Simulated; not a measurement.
## A convergence test on Cu2O (Cuprite): k mesh of the density

Wanted: the cheapest k mesh of the density that holds the LDA gap of Cu2O (Cuprite).

Main program and level: unnamed code; DFT, LDA, plane waves, PAW.

This is a report of a sequence of runs, with most program output left out.

The database entry behind the starting cell differs from later determinations by our own check (0.1 to 0.3 % short, probably kX units), so it need not match the best structure at ambient conditions.

## (1) Set-up

The structure is cubic, space group Pn-3m (No. 224). The conventional cell has a = 4.260 Å, b = 4.260 Å, c = 4.260 Å, α = 90.00°, β = 90.00°, γ = 90.00°. Cu has 2 O at 1.84 Å nearest. Nearest to O lie 4 Cu at 1.84 Å. Farther neighbours and most contacts between anions are not listed.

As a file:

```cif
data_structure
_symmetry_space_group_name_H-M 'P 1'
_symmetry_Int_Tables_number 1
_cell_length_a 4.2600
_cell_length_b 4.2600
_cell_length_c 4.2600
_cell_angle_alpha 90.000
_cell_angle_beta 90.000
_cell_angle_gamma 90.000
_cell_volume 77.31
loop_
_atom_site_label
_atom_site_type_symbol
_atom_site_fract_x
_atom_site_fract_y
_atom_site_fract_z
_atom_site_occupancy
Cu1 Cu 0.25000 0.25000 0.25000 1
Cu2 Cu 0.25000 0.75000 0.75000 1
Cu3 Cu 0.75000 0.75000 0.25000 1
Cu4 Cu 0.75000 0.25000 0.75000 1
O5 O 0.00000 0.00000 0.00000 1
O6 O 0.50000 0.50000 0.50000 1
```

The cell and positions come from the Crystallography Open Database and are kept as given unless a step says otherwise. The default PAW set here is soft_2. Its files were made with PBE.

## (2) k mesh of the density: 2×2×2

input.yaml reads:

```yaml
crystal:
  lattice:
    - [4.26, 0.0, 0.0]
    - [0.0, 4.26, 0.0]
    - [0.0, 0.0, 4.26]
  atoms:
    - { symbol: Cu, position: [0.25, 0.25, 0.25] }
    - { symbol: Cu, position: [0.25, 0.75, 0.75] }
    - { symbol: Cu, position: [0.75, 0.75, 0.25] }
    - { symbol: Cu, position: [0.75, 0.25, 0.75] }
    - { symbol: O, position: [0.0, 0.0, 0.0] }
    - { symbol: O, position: [0.5, 0.5, 0.5] }
kpoints:
  mp_grid: { grid: [2, 2, 2] }
  band_path:
    path: [[0.0, 0.0, 0.0], [0.0, 0.5, 0.0], [0.5, 0.5, 0.0], [0.5, 0.5, 0.5]]
    npoints: 1
hamiltonian:
  xc: lda
scf:
  occupations: { method: fixed }
  n_extra_bands: 6
output:
  eigenvalues: true
  forces: true
  stress: true
```

Launch:

```console
$ dft run input.yaml --threads 3 --pin off --max-ram 92160MiB --backend cuda --events-out ev --progress --plain --runs-dir out --devices 1 --max-vram 13GiB
```

Wall time 5 s (1 × NVIDIA H100 80GB HBM3 (shared by 6 runs) with 3 threads of AMD EPYC 7R13 (Zen 3), shared host); peak memory 0.92 GiB.

This step gave:

| Quantity | Value |
| --- | --- |
| pressure | -6.242 GPa |
| gap | 0.5376 eV |
| valence top at | Γ |
| conduction bottom at | Γ |
| least direct gap | 0.5376 eV |

The gap is direct, at Γ.

## (3) k mesh of the density: 4×4×4

input.yaml: that of step 2 with these lines changed.

```diff
@@ -13,3 +13,3 @@
 kpoints:
-  mp_grid: { grid: [2, 2, 2] }
+  mp_grid: { grid: [4, 4, 4] }
   band_path:
```

It took 3.6 s on 1 × NVIDIA H100 80GB HBM3 (shared by 6 runs) with 3 threads; peak memory 0.93 GiB; 4.7 s of CPU time.

Numbers from this step:

```yaml
pressure: -8.264 GPa
gap: 0.5375 eV
valence_top_at: k = Γ
conduction_bottom_at: Γ
least_direct_gap: 0.5375 eV
```

The gap is 0.538 eV, as in the run before at this level.

## (4) k mesh of the density: 6×6×6 (the default)

input.yaml, the sections that differ from step 3:

```yaml
kpoints:
  mp_grid: { grid: [6, 6, 6] }
  band_path:
    path:
      - [[0.0, 0.0, 0.0], [0.0, 0.5, 0.0], [0.5, 0.5, 0.0], [0.0, 0.0, 0.0], [0.5, 0.5, 0.5], [0.0, 0.5, 0.0]]
      - [[0.5, 0.5, 0.5], [0.5, 0.5, 0.0]]
    npoints: 10
scf:
  occupations: { method: fermi_dirac, width: 0.02 }
  n_extra_bands: 6
output:
  eigenvalues: true
  forces: true
  stress: true
  write_density: true
  write_potential: true
  elf: true
  volumetric_format: npy
# crystal, hamiltonian: as in step 3
```

Elapsed: 8.9 s, on 1 × NVIDIA H100 80GB HBM3 (shared by 6 runs) with 3 threads; peak memory 0.92 GiB; 6.1 s of CPU time.

Numbers from this step:

```
pressure             : -8.390 GPa
gap                  : 0.5376 eV
valence top at       : Γ
conduction bottom at : Γ
least direct gap     : 0.5376 eV
```

The gap is 0.538 eV, as in the run before at this level.

## (5) k mesh of the density: 8×8×8

input.yaml, the sections that differ from step 4:

```yaml
kpoints:
  mp_grid: { grid: [8, 8, 8] }
  band_path:
    path: [[0.0, 0.0, 0.0], [0.0, 0.5, 0.0], [0.5, 0.5, 0.0], [0.5, 0.5, 0.5]]
    npoints: 1
scf:
  occupations: { method: fixed }
  n_extra_bands: 6
output:
  eigenvalues: true
  forces: true
  stress: true
# crystal, hamiltonian: as in step 4
```

The job ended after 6.8 s (1 × NVIDIA H100 80GB HBM3 (shared by 6 runs) with 3 threads; peak memory 0.93 GiB).

Numbers from this step:

| Quantity | Value |
| --- | --- |
| pressure | -8.410 GPa |
| gap | 0.5376 eV |
| valence top at | Γ |
| conduction bottom at | Γ |
| least direct gap | 0.5376 eV |

The gap is 0.538 eV, as in the run before at this level.

## (6) The series

Differences are against the last row; a negative gap means that bands overlap, and a run with a band path holds that path's time. Times are wall times on 1 × NVIDIA H100 80GB HBM3 (shared by 6 runs) with 3 threads of AMD EPYC 7R13 (Zen 3), shared host, good to a factor of about two.

```
k mesh of the density  gap (eV)  direct gap (eV)  gap error (eV)  energy error (meV/atom)  irreducible k   time
                2×2×2     0.538            0.538         +0.0001                    +66.6              4    5 s
                4×4×4     0.538            0.538          +0.000                     +2.0             10  3.6 s
                6×6×6     0.538            0.538          +0.000                     +0.2             20  8.9 s
                8×8×8     0.538            0.538          +0.000                     +0.0             35  6.8 s
```

## (7) Results

```yaml
2x2x2: 0.538 eV
4x4x4: 0.538 eV
6x6x6: 0.538 eV
8x8x8: 0.538 eV
```

What this shows: The gap holds to 0.02 eV from 2×2×2 on, the cheapest setting tried. At 2×2×2 the gap is off by +0.0001 eV and the energy by +67 meV/atom. The gap is read over the mesh and added points near the edges, so meshes differ mainly through the density and, for a hybrid, the exchange operator. The runs have no spin polarisation. For a closed low-spin shell that is the natural state; where a d or f shell is open it is a constraint, and the gap is then not the crystal's own.

[Paths, hosts, dates, memory and timing lines, banners, echoed tables and standing remarks are left out of the program output.]

[Logs are printed without paths, hosts, clocks, repeated set-up lines and the standing remarks that a program may print on its own settings, such as how far it seeks lower states.]

[Runs of the session that timed out or met a known fault of the program may be left out.]

[Cells called generated may have been cut or substituted from an entry of the Crystallography Open Database or the Materials Project.]

[Hosts, paths, dates, database ids (printed as entryN), source tags and the programs' standing remarks are cut or masked in the printed files.]
